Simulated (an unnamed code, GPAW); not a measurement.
# Optical response of a layer of SnSeS (model structure)

Wanted: the polarisability per area and the absorbance of a SnSeS (model structure) sheet. The cell was made here by substitution or stacking, whether or not such a phase is known. The cell is first relaxed with the unnamed code.

Method: DFT, RPBE, plane-wave PAW (GPAW data sets), scalar-relativistic, RPA, optical limit, in GPAW 26.7.0.

Report form: the programs' logs are mostly left out.

## Step 1: The structure

The cell holds 3 atoms: 1 Sn, 1 Se and 1 S. Its edges and angles: a = 3.317 Å, b = 3.317 Å, c = 29.354 Å, α = 90.0°, β = 90.0°, γ = 120.0°. All Ti replaced by Sn in a single layer of TiSeS. Vacuum lies along c. The height across the vacuum is the one that the program set for its solve, not the one typed.

## Step 2: Relaxation

Spectra hang on bond lengths, so the cell is first brought to its minimum.

This step: DFT, RPBE, plane-wave PAW, default files, scalar-relativistic, relaxation (unnamed code).

The input, input.yaml:

```yaml
crystal:
  lattice:
    - [3.3170257316, 2.9e-09, 0.0]
    - [-1.6585128683, 2.8726285471, 0.0]
    - [0.0, 0.0, 18.92030911]
  atoms:
    - { symbol: Sn, position: [0.0, 0.0, 0.49346447] }
    - { symbol: Se, position: [0.6666666667, 0.3333333333, 0.57338539] }
    - { symbol: S, position: [0.3333333333, 0.6666666667, 0.42661461] }
  periodic: [true, true, false]
kpoints:
  mp_grid: { grid: [8, 8, 1] }
scf:
  occupations: { method: fermi_dirac, width: 0.05 }
hamiltonian:
  xc: rpbe
output:
  forces: true
  stress: true
relax:
  f_tol: 0.02
  max_steps: 50
  cell: {}
```

Run with:

```
dft run input.yaml --threads 1 --pin off --max-ram 4096MiB --backend cpu --events-out ev --progress --plain --runs-dir out
```

Run time: 52 s. Hardware: 1 thread of Arm Neoverse V2, shared host; peak memory 0.49 GiB.

With the open boundary the program solves in a cell lengthened to 29.4 Å along the normal; volumes below are of that cell.

The steps of the relaxation:

```tsv
step	energy less that of the first step (eV)	largest force component (eV/Å)	volume (Å³)
1	0.0000	6.6074	279.70
2	-1.9690	1.9993	290.95
3	-2.7992	0.8727	319.98
4	-3.1583	0.2371	349.78
5	-3.2130	0.0523	365.88
6	-3.2151	0.0332	370.15
7	-3.2152	0.0057	370.24
8*	-3.2296	0.0119	370.24
9	-3.2299	0.0014	371.84
10*	-3.2300	0.0013	371.84
```

Relaxation steps marked * repeat the geometry before them on a plane-wave basis chosen anew for their cell, so energy and pressure can jump there.

Forces are held to the 6 operations that the run works with; a distortion that breaks them can't arise in this run.

```tsv
cell as run	before	after	change
a (Å)	3.317	3.825	+15.3 %
b (Å)	3.317	3.825	+15.3 %
```

The atoms that moved most (Å, along periodic axes as changes of fractional coordinates times the final cell, across vacuum about the mean position):

```tsv
atom	dx	dy	dz	length
S3	0.000	0.000	-0.165	0.165
Se2	0.000	0.000	0.136	0.136
Sn1	0.000	0.000	0.030	0.030
```

The relaxed structure:

```cif
data_structure
_symmetry_space_group_name_H-M 'P 1'
_symmetry_Int_Tables_number 1
_cell_length_a 3.8245
_cell_length_b 3.8245
_cell_length_c 29.3539
_cell_angle_alpha 90.000
_cell_angle_beta 90.000
_cell_angle_gamma 120.000
_cell_volume 371.84
loop_
_atom_site_label
_atom_site_type_symbol
_atom_site_fract_x
_atom_site_fract_y
_atom_site_fract_z
_atom_site_occupancy
Sn1 Sn 0.00000 0.00000 0.31908 1
Se2 Se 0.66667 0.33333 0.37420 1
S3 S 0.33333 0.66667 0.26934 1
```

The relaxation ends with a largest force component of 0.0013 eV/Å.

## Step 3: Ground state

The self-consistent density comes first; it also tells whether there is a gap, which decides the occupations and the need for a Drude term.

This step: DFT, RPBE, plane-wave PAW (GPAW data sets), scalar-relativistic, ground state (GPAW 26.7.0).

The cell differs from the one that the last finished run ended in (c 29.354 → 18.920 Å).

The input, gs.py:

```python
from ase import Atoms
from ase.dft.bandgap import bandgap
from gpaw import GPAW, PW, FermiDirac

atoms = Atoms(['Sn', 'Se', 'S'],
              cell=[[3.824521611697, 0.000000003295, 0.000000000000],
                    [-1.912260808703, 3.312132871405, 0.000000000000],
                    [0.000000000000, 0.000000000000, 18.920309110000]],
              scaled_positions=[[1.000000000000, 0.000000000000, 0.495827879800],
                                [0.666666666667, 0.333333333333, 0.581338697500],
                                [0.333333333333, 0.666666666667, 0.418661302500]],
              pbc=[True, True, False])
atoms.calc = GPAW(mode=PW(500), xc='RPBE', kpts={'size': (7, 7, 1), 'gamma': True},
                  occupations=FermiDirac(0.05), maxiter=150, txt='gs.txt')
print('energy (eV)', atoms.get_potential_energy())
print('Fermi level (eV)', atoms.calc.get_fermi_level())
print('valence electrons', atoms.calc.get_number_of_electrons())
print('gap (eV)', bandgap(atoms.calc, output=None)[0])
print('direct gap (eV)', bandgap(atoms.calc, direct=True, output=None)[0])
atoms.calc.write('gs.gpw')
```

Run with:

```
OMP_NUM_THREADS=1 python gs.py
```

This step gave:

* energy: -11.80 eV
* Fermi energy: -2.279 eV
* gap on the k-mesh: 1.142 eV
* direct gap on the mesh: 1.480 eV
* electrons: 26

There is a gap, 1.14 eV on this mesh (points off the mesh can give less), so no carriers' term is needed.

## Step 4: Bands for the response

At the fixed density, many empty bands are solved on the mesh of the response, since the spectrum sums over them.

This step: DFT, RPBE, plane-wave PAW (GPAW data sets), scalar-relativistic, bands at fixed density (GPAW 26.7.0).

The input, nscf.py:

```python
from ase.dft.bandgap import bandgap
from gpaw import GPAW, FermiDirac

calc = GPAW('gs.gpw').fixed_density(kpts={'size': (24, 24, 1), 'gamma': True}, nbands=58, convergence={'bands': 52},
                                    occupations=FermiDirac(0.001), txt='nscf.txt')
print('gap (eV)', bandgap(calc, output=None)[0])
print('direct gap (eV)', bandgap(calc, direct=True, output=None)[0])
print('top band over the Fermi level (eV)', min(calc.get_eigenvalues(kpt=k)[51] for k in range(len(calc.get_ibz_k_points()))) - calc.get_fermi_level())
calc.write('full.gpw', mode='all')
```

Run with:

```
OMP_NUM_THREADS=1 python nscf.py
```

Read-outs, printed or worked out from the files:

| Property | Result |
| --- | --- |
| gap on the k-mesh | 1.049 eV |
| direct gap on the mesh | 1.410 eV |

## Step 5: Dielectric function, RPA

Transitions between filled and empty bands, summed over the zone, give the optical response, so mesh, band count and broadening shape it.

The induced potential is part of this response.

This step: DFT, RPBE, plane-wave PAW (GPAW data sets), scalar-relativistic, RPA, optical limit (GPAW 26.7.0).

The input, df.py:

```python
from gpaw.response.df import DielectricFunction

df = DielectricFunction('full.gpw', frequencies={'type': 'nonlinear', 'domega0': 0.03, 'omega2': 8},
                        ecut=80,
                        eta=0.05,
                        nbands=52,
                        truncation='2D',
                        txt='df.txt')
for direction in ['x', 'z']:
    df.get_polarizability(xc='RPA', direction=direction, filename=f'df_{direction}.csv')
```

Run with:

```
OMP_NUM_THREADS=1 python df.py
```

Read-outs, printed or worked out from the files:

```
static polarisability along x : 3.717 Å
```

The absorbance of the free sheet, E ∥ x has structure finer than the step of the table below, so its rows give means over 0.5 eV, whole bins alone (the curve runs from 0 to 18.2 eV). Peaks (eV: height): 3.59: 15.1, 3.98: 13.2, 4.84: 20.7, 5.17: 15.2, 5.77: 12.9, 6.66: 19.9, 8.70: 9.97.

Sum at mesh points, not converged in k; values under the direct gap are tails of Lorentzian lines. Absorbance of the free sheet, E ∥ x against photon energy; means over each step:

```tsv
photon energy (eV)	absorbance of the free sheet, E ∥ x (%)
0.5	0.00576
1.0	0.0343
1.5	0.614
2.0	1.80
2.5	2.97
3.0	3.60
3.5	11.2
4.0	10.9
4.5	12.7
5.0	15.5
5.5	11.4
6.0	12.0
6.5	15.1
7.0	11.1
7.5	6.36
8.0	4.37
8.5	7.00
9.0	9.00
9.5	6.76
10.0	5.96
10.5	4.62
11.0	4.55
11.5	4.50
12.0	4.23
12.5	3.99
13.0	3.46
13.5	3.24
14.0	3.54
14.5	3.46
15.0	3.31
15.5	3.17
16.0	2.63
16.5	2.22
17.0	1.93
17.5	1.94
```

The Im polarisability per area has structure finer than the step of the table below, so its rows give means over 0.5 eV, whole bins alone (the curve runs from 0 to 18.2 eV). Peaks (eV: height): E ∥ x 2.66: 2.86, 3.59: 7.87, 3.98: 6.06, 4.84: 8.64, 6.66: 5.97, 8.70: 2.00.

Sum at mesh points, not converged in k; values under the direct gap are tails of Lorentzian lines. Table of Im polarisability per area by photon energy; means over each step:

```tsv
photon energy (eV)	E ∥ x (Å)	E ∥ z (Å)
0.5	0.0165	9.9e-5
1.0	0.0512	2.1e-4
1.5	0.613	3.5e-4
2.0	1.44	5.8e-4
2.5	1.90	0.00238
3.0	1.97	0.0101
3.5	5.72	0.00867
4.0	4.83	0.00976
4.5	5.15	0.00564
5.0	5.92	0.0162
5.5	3.71	0.0321
6.0	3.60	0.0283
6.5	4.34	0.0318
7.0	2.87	0.0538
7.5	1.44	0.0834
8.0	0.899	0.112
8.5	1.39	0.144
9.0	1.73	0.163
9.5	1.20	0.189
10.0	1.00	0.113
10.5	0.727	0.126
11.0	0.682	0.128
11.5	0.644	0.129
12.0	0.579	0.171
12.5	0.523	0.193
13.0	0.435	0.204
13.5	0.389	0.315
14.0	0.412	0.419
14.5	0.388	0.352
15.0	0.359	0.364
15.5	0.333	0.464
16.0	0.265	0.549
16.5	0.216	0.732
17.0	0.182	0.955
17.5	0.178	1.11
```

## Step 6: What came out

```yaml
static_polarisability_along_x: 3.72 Å
```

At this level (RPBE, RPA) the SnSeS sheet has a static in-plane polarisability of 3.72 Å and absorbs 1.8 % of green light at normal incidence. On the mesh the gap is 1.05 eV and the least direct gap 1.41 eV, so on this mesh the band edges lie at different points. Excitons and phonon-assisted transitions are missing; RPBE gaps are as a rule too small, which pulls the onset down and the polarisability up. Spin-orbit coupling is left out although heavy atoms are present. The curves end at 18 eV, about where the summed bands run out. GPAW gives the polarisability directly, with the Coulomb interaction cut off across the sheet. The sum runs over mesh points 0.08 Å⁻¹ apart with no interpolation, so peaks are partly noise of the mesh and static values carry its error.

[Machine, clock and banner lines and Python warnings are left out of the logs.]

[Logs are printed without paths, hosts, clocks, repeated set-up lines and the standing remarks that a program may print on its own settings, such as how far it seeks lower states.]

[Hosts, paths, dates, database ids (printed as entryN), source tags and the programs' standing remarks are cut or masked in the printed files.]
